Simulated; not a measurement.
# NbH (I4/mmm): phonon inputs changed

Wanted: the effect of changed and faulty phonon settings on NbH (I4/mmm).

Calculated with an electronic-structure code; DFT PBEsol, scalar-relativistic, plane waves, norm-conserving pseudopotentials.

Most raw output is cut from this account.

## (1) Starting point

Symmetry: I4/mmm, No. 139, tetragonal system. Conventional cell: a = 3.166 Å, b = 3.166 Å, c = 3.930 Å, α = 90.00°, β = 90.00°, γ = 90.00°. Nearest to Nb lie 6 H at 1.97 to 2.24 Å. Nearest to H lie 6 Nb at 1.97 to 2.24 Å. Farther neighbours are not listed.

## (2) Modes at Γ

The cell comes from relaxations at this level that are not shown. The zone centre comes first: it holds the modes that light can see, as far as symmetry allows. No field response is asked, since the mesh shows no gap.

The input, input.yaml:

```yaml
crystal:
  lattice:
    - [-1.5831013608, 1.5831013608, 1.9651695099]
    - [1.5831013608, -1.5831013608, 1.9651695099]
    - [1.5831013608, 1.5831013608, -1.9651695099]
  atoms:
    - { symbol: Nb, position: [0.0, 0.0, 0.0] }
    - { symbol: H, position: [0.5, 0.5, 0.0] }
kpoints:
  mp_grid: { grid: [16, 16, 16] }
hamiltonian:
  xc: pbesol
  pseudopotentials: { kind: nc }
scf:
  occupations: { method: methfessel_paxton, width: 0.15 }
output:
  eigenvalues: true
phonons:
  method: dfpt
```

On the command line:

```console
> dft run input.yaml --threads 4 --pin off --max-ram 7168MiB --backend cpu --events-out ev --progress --plain --runs-dir out
```

Wall time 1.8 min (4 threads of Arm Neoverse N1, shared host); peak memory 1.4 GiB; 6 min of CPU time.

This step gave:

```yaml
volume_per_atom: 9.850 Å³
gap_on_the_k_mesh: 0 eV
sum_rule_residual_before_enforcement: 3.26e-4 eV/Å²
point_group: 4/mmm
highest_optical_mode_at_the_zone_centre_no_lo_to_term: 1607 cm⁻¹
lowest_optical_zone_centre_mode: 259.1 cm⁻¹
```

Patterns of degenerate modes are one choice out of their space. Modes at Γ, with each element's share of the kinetic energy:

```csv
mode,frequency (cm⁻¹),symmetry,Nb %,H %
1,0.0,acoustic,99,1
2,0.0,acoustic,99,1
3,0.0,acoustic,99,1
4,259.1,Eu,1,99
5,259.1,Eu,1,99
6,1606.8,A2u,1,99
```

Displacements in mode 4 (259.1 cm⁻¹), the largest set to 1:
```
Nb1 -0.01  0.00  0.00
H2   1.00  0.00  0.00
```

Displacements in mode 6 (1606.8 cm⁻¹), the largest set to 1:
```
Nb1  0.00  0.00 -0.01
H2   0.00  0.00  1.00
```

Before it was imposed, the acoustic sum rule was missed by 3.3e-4 eV/Å². Small misses are needed for a sound result but don't prove that mesh and cutoff are converged. The lowest optical mode is real, 259 cm⁻¹.

## (3) Phonons on a q mesh

Stability and thermal properties need the whole zone. Linear response on a 2×2×2 q mesh gives force constants as far as a supercell of that size would.

input.yaml, the sections that differ from step 2:

```yaml
phonons:
  method: dfpt
  qmesh: [2, 2, 2]
  temperatures: { t_max: 1000, t_step: 50 }
  qpath:
    path:
      - [[0.0, 0.0, 0.0], [0.0, 0.0, 0.5], [0.25, 0.25, 0.25], [0.0, 0.5, 0.0], [0.0, 0.0, 0.0], [0.5, 0.5, -0.5], [0.41223981, 0.58776019, -0.41223981]]
      - [[-0.41223981, 0.41223981, 0.41223981], [0.0, 0.0, 0.0]]
      - [[0.0, 0.0, 0.5], [-0.32447961, 0.32447961, 0.5]]
      - [[0.5, 0.5, -0.32447961], [0.5, 0.5, -0.5]]
    npoints: 10
# crystal, kpoints, hamiltonian, scf, output: as in step 2
```

Elapsed: 6.5 min, on 4 threads; peak memory 2.1 GiB.

Numbers from this step:

```yaml
sum_rule_residual_before_enforcement: 4.27e-4 eV/Å²
lowest_frequency_on_the_path: -126.7 cm⁻¹
highest_frequency_on_the_path_or_at_a_solved_wavevector: 1686 cm⁻¹
lowest_mode_on_the_q_mesh_acoustic_modes_at_gamma_apart: -126.7 cm⁻¹
```

Frequencies (cm⁻¹) solved at each irreducible wavevector; negative means imaginary. Frequencies by wavevector, by row:

```csv
q in reciprocal lattice units,star,mode 1,mode 2,mode 3,mode 4,mode 5,mode 6
0 0 0,1,0,0,0,259.1,259.1,1607
0 0 -0.5,2,116.5,154.1,240.9,326.8,384.1,1631
0 -0.5 0,4,-126.7,127.3,144.7,201.8,265.6,1679
-0.5 -0.5 -0.5,1,167.8,175.6,175.6,374,374,1628
```

Symmetry leaves 4 wavevectors to solve. The lowest mode among them, the acoustic zeros apart, lies at q = (0, -0.5, 0) and is imaginary, 126.7i cm⁻¹, so the energy falls along it.

## (4) Test: a larger cell

The change under test: a larger cell. A larger cell should soften most modes. Against the base run the input also has a cap on SCF iterations.

input.yaml, as its differences from that of step 3:

```diff
@@ -2,5 +2,5 @@
   lattice:
-    - [-1.5831013608, 1.5831013608, 1.9651695099]
-    - [1.5831013608, -1.5831013608, 1.9651695099]
-    - [1.5831013608, 1.5831013608, -1.9651695099]
+    - [-1.6780874424, 1.6780874424, 2.0830796805]
+    - [1.6780874424, -1.6780874424, 2.0830796805]
+    - [1.6780874424, 1.6780874424, -2.0830796805]
   atoms:
@@ -15,2 +15,3 @@
   occupations: { method: methfessel_paxton, width: 0.15 }
+  max_iter: 80
 output:
```

Elapsed: 6.9 min, on 4 threads; peak memory 2.4 GiB.

The run finished. A setting was moved off its sound value on purpose, so it serves as a test and not as the result.

The fault put into the input: a cell 6 % too long on each side.

## (5) Test: Gaussian smearing 0.3 eV

The change under test: Gaussian smearing 0.3 eV. Smearing changes how the states near the Fermi level or the gap screen a displacement.

input.yaml, the sections that differ from step 4:

```yaml
crystal:
  lattice:
    - [-1.5831013608, 1.5831013608, 1.9651695099]
    - [1.5831013608, -1.5831013608, 1.9651695099]
    - [1.5831013608, 1.5831013608, -1.9651695099]
  atoms:
    - { symbol: Nb, position: [0.0, 0.0, 0.0] }
    - { symbol: H, position: [0.5, 0.5, 0.0] }
scf:
  occupations: { method: gaussian, width: 0.3 }
# kpoints, hamiltonian, output, phonons: as in step 4
```

It took 6.2 min on 4 threads; peak memory 2.2 GiB.

This step gave:

| Item | Value |
| --- | --- |
| sum-rule residual before enforcement | 2.53e-4 eV/Å² |
| lowest frequency on the path | -129.9 cm⁻¹ |
| highest frequency on the path or at a solved wavevector | 1682 cm⁻¹ |
| highest optical mode at the zone centre (no LO-TO term) | 1605 cm⁻¹ |
| lowest optical zone-centre mode | 262.1 cm⁻¹ |
| lowest mode on the q mesh (acoustic modes at Γ apart) | -129.9 cm⁻¹ |

Frequencies (cm⁻¹) solved at each irreducible wavevector; negative means imaginary. Frequencies by wavevector, by row:

```csv
q in reciprocal lattice units,star,mode 1,mode 2,mode 3,mode 4,mode 5,mode 6
0 0 0,1,0,0,0,262.1,262.1,1605
0 0 -0.5,2,124.5,154.5,242.4,330.2,384.3,1628
0 -0.5 0,4,-129.9,133.4,145.4,194.8,263.1,1676
-0.5 -0.5 -0.5,1,177.2,177.2,183.9,376.8,376.8,1627
```

Patterns of degenerate modes are one choice out of their space. Modes at Γ, with each element's share of the kinetic energy:

```csv
mode,frequency (cm⁻¹),symmetry,Nb %,H %
1,0.0,acoustic,99,1
2,0.0,acoustic,99,1
3,0.0,acoustic,99,1
4,262.1,Eu,1,99
5,262.1,Eu,1,99
6,1605.4,A2u,1,99
```

With Gaussian smearing 0.3 eV the modes on the same q mesh, paired by rank, move by up to 9.3 cm⁻¹.

## (6) Test: SCF threshold 1e-07 eV

The change under test: SCF threshold 1e-07 eV. Left out, the threshold of a response run is 1e-10 eV or tighter, since second derivatives need a tighter ground state than energies do; the typed value is looser.

input.yaml, as its differences from that of step 5:

```diff
@@ -14,3 +14,4 @@
 scf:
-  occupations: { method: gaussian, width: 0.3 }
+  occupations: { method: methfessel_paxton, width: 0.15 }
+  convergence: { dr2_threshold: 1.0e-07 }
 output:
```

The job ended after 8.9 min (4 threads; peak memory 2.1 GiB; 35 min of CPU time).

Numbers from this step:

- sum-rule residual before enforcement: 0.04939 eV/Å²
- lowest frequency on the path: -126.5 cm⁻¹
- highest frequency on the path or at a solved wavevector: 1686 cm⁻¹
- highest optical mode at the zone centre (no LO-TO term): 1607 cm⁻¹
- lowest optical zone-centre mode: 259.2 cm⁻¹
- lowest mode on the q mesh (acoustic modes at Γ apart): -126.5 cm⁻¹

Frequencies (cm⁻¹) solved at each irreducible wavevector; negative means imaginary. Frequencies by wavevector, by row:

```csv
q in reciprocal lattice units,star,mode 1,mode 2,mode 3,mode 4,mode 5,mode 6
0 0 0,1,0,0,0,259.2,259.2,1607
0 0 -0.5,2,116.5,154.1,240.9,326.8,384.1,1631
0 -0.5 0,4,-126.5,127.3,144.7,201.9,265.6,1679
-0.5 -0.5 -0.5,1,167.8,175.6,175.6,374,374,1628
```

Patterns of degenerate modes are one choice out of their space. The modes at Γ (shares of kinetic energy by element, %):

```csv
mode,frequency (cm⁻¹),symmetry,Nb %,H %
1,0.0,acoustic,99,1
2,0.0,acoustic,99,1
3,0.0,acoustic,99,1
4,259.2,Eu,1,99
5,259.2,Eu,1,99
6,1606.8,A2u,1,99
```

With SCF threshold 1e-07 eV the modes on the same q mesh, paired by rank, move by up to 0.1 cm⁻¹.

## (7) Test: a typed displacement of 0.002 Å

The change under test: a typed displacement of 0.002 Å. A short step drowns in force noise and a long one picks up anharmonic terms. Against the base run the input also has finite displacements, to which this key belongs, in place of linear response, in a 2×2×2 supercell.

input.yaml, as its differences from that of step 6:

```diff
@@ -15,3 +15,2 @@
   occupations: { method: methfessel_paxton, width: 0.15 }
-  convergence: { dr2_threshold: 1.0e-07 }
 output:
@@ -19,4 +18,4 @@
 phonons:
-  method: dfpt
-  qmesh: [2, 2, 2]
+  method: fd
+  supercell: [2, 2, 2]
   temperatures: { t_max: 1000, t_step: 50 }
@@ -29 +28,2 @@
     npoints: 10
+  amplitude: 0.002
```

Run time: 11 min. Hardware: 4 threads; peak memory 4.7 GiB; 45 min of CPU time.

This step gave:

* atoms in the supercell: 16
* sum-rule residual before enforcement: 8.21e-5 eV/Å²
* lowest frequency on the path: -126.6 cm⁻¹
* lowest optical zone-centre mode: 259.1 cm⁻¹

Patterns of degenerate modes are one choice out of their space. Modes at Γ, with each element's share of the kinetic energy:

```csv
mode,frequency (cm⁻¹),symmetry,Nb %,H %
1,0.0,acoustic,99,1
2,0.0,acoustic,99,1
3,0.0,acoustic,99,1
4,259.1,Eu,1,99
5,259.1,Eu,1,99
6,1606.8,A2u,1,99
```

With finite displacements and a typed displacement of 0.002 Å in place of linear response, the modes at Γ move by less than 0.1 cm⁻¹.

## (8) Outcome

```yaml
highest_optical_mode_at_the_zone_centre_no_lo_to_term_base: 1607 cm⁻¹
lowest_optical_zone_centre_mode_base: 259 cm⁻¹
highest_optical_mode_at_the_zone_centre_no_lo_to_term_gaussian_smearing_0p3_ev: 1605 cm⁻¹
lowest_optical_zone_centre_mode_gaussian_smearing_0p3_ev: 262 cm⁻¹
highest_optical_mode_at_the_zone_centre_no_lo_to_term_scf_threshold_1e_07_ev: 1607 cm⁻¹
lowest_optical_zone_centre_mode_scf_threshold_1e_07_ev: 259 cm⁻¹
highest_optical_mode_at_the_zone_centre_no_lo_to_term_a_typed_displacement_of_0p002_a: 1607 cm⁻¹
lowest_optical_zone_centre_mode_a_typed_displacement_of_0p002_a: 259 cm⁻¹
```

In words: Of the tests that ran, the largest move (488.5 cm⁻¹) comes with a larger cell. With a larger cell the modes on the same q mesh, paired by rank, move by up to 488.5 cm⁻¹, and the result is not to be trusted. With Gaussian smearing 0.3 eV the modes on the same q mesh, paired by rank, move by up to 9.3 cm⁻¹. With SCF threshold 1e-07 eV the modes on the same q mesh, paired by rank, move by up to 0.1 cm⁻¹. With finite displacements and a typed displacement of 0.002 Å in place of linear response, the modes at Γ move by less than 0.1 cm⁻¹. The base run itself has imaginary modes: it ran to its end, but the structure is not a minimum. The q mesh stands for a supercell only 6.0 Å across, so branches between the solved wavevectors are rough. With no gap, or one that is small against the smearing, the frequencies hang on the k mesh and the smearing, most of all near Kohn anomalies. These are harmonic frequencies at zero temperature: anharmonic shifts, linewidths and thermal expansion are left out.

[Logs are printed without paths, hosts, clocks, repeated set-up lines and the standing remarks that a program may print on its own settings, such as how far it seeks lower states.]

[Hosts, paths, dates, database ids (printed as entryN), source tags and the programs' standing remarks are cut or masked in the printed files.]
